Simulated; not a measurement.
An input for the program (SnS2 (P-3m1)):

```yaml
crystal:
  lattice:
    - [3.6456, 0.0, 0.0]
    - [-1.8228, 3.157182, 0.0]
    - [0.0, 0.0, 5.8934]
  atoms:
    - { symbol: Sn, position: [0.0, 0.0, 0.0] }
    - { symbol: S, position: [0.3333333333, 0.6666666667, 0.252241485] }
    - { symbol: S, position: [0.6666666667, 0.3333333333, 0.747758515] }
kpoints:
  mp_grid: { grid: [6, 6, 2] }
  band_path:
    path:
      - [0.0, 0.0, 0.0]
      - [0.50000001, -2.0e-08, 0.0]
      - [0.33333334, 0.33333331, 0.0]
      - [0.0, 0.0, 0.5]
      - [0.50000001, -2.0e-08, 0.5]
      - [0.33333334, 0.33333331, 0.5]
      - [0.066666668, 0.066666662, 0.0]
      - [0.50000001, -2.0e-08, 0.35]
      - [0.0, 0.4166666667, 0.25]
    npoints: 1
hamiltonian:
  xc: hse06
scf:
  occupations: { method: fixed }
  n_extra_bands: 10
magnetization:
  noncollinear: true
  spin_orbit: true
output:
  eigenvalues: true
  write_density: true
  write_potential: true
  elf: true
  volumetric_format: npy
```

```sh
dft run input.yaml --threads 3 --pin off --max-ram 92160MiB --backend cuda --events-out ev --progress --plain --runs-dir out --devices 1 --max-vram 13GiB
```

Q: How long will it take on 1 × NVIDIA H100 80GB HBM3 (shared by 6 runs) with 3 threads of AMD EPYC 7R13 (Zen 3), shared host, and how much memory?

It took 39 s; on shared hardware allow 19 s to 77 s. Peak host memory was 1.4 GiB. The sizes that set the cost: 1315 plane waves a state, 14 irreducible k points and 13 SCF cycles.

Exact exchange couples every pair of k points and filled bands, so it costs far more than a semilocal run.

[Paths, hosts, dates, memory and timing lines, banners, echoed tables and standing remarks are left out of the program output.]

[Logs are printed without paths, hosts, clocks, repeated set-up lines and the standing remarks that a program may print on its own settings, such as how far it seeks lower states.]

[Runs of the session that timed out or met a known fault of the program may be left out.]

[Cells called generated may have been cut or substituted from an entry of the Crystallography Open Database or the Materials Project.]

[Hosts, paths, dates, database ids (printed as entryN), source tags and the programs' standing remarks are cut or masked in the printed files.]
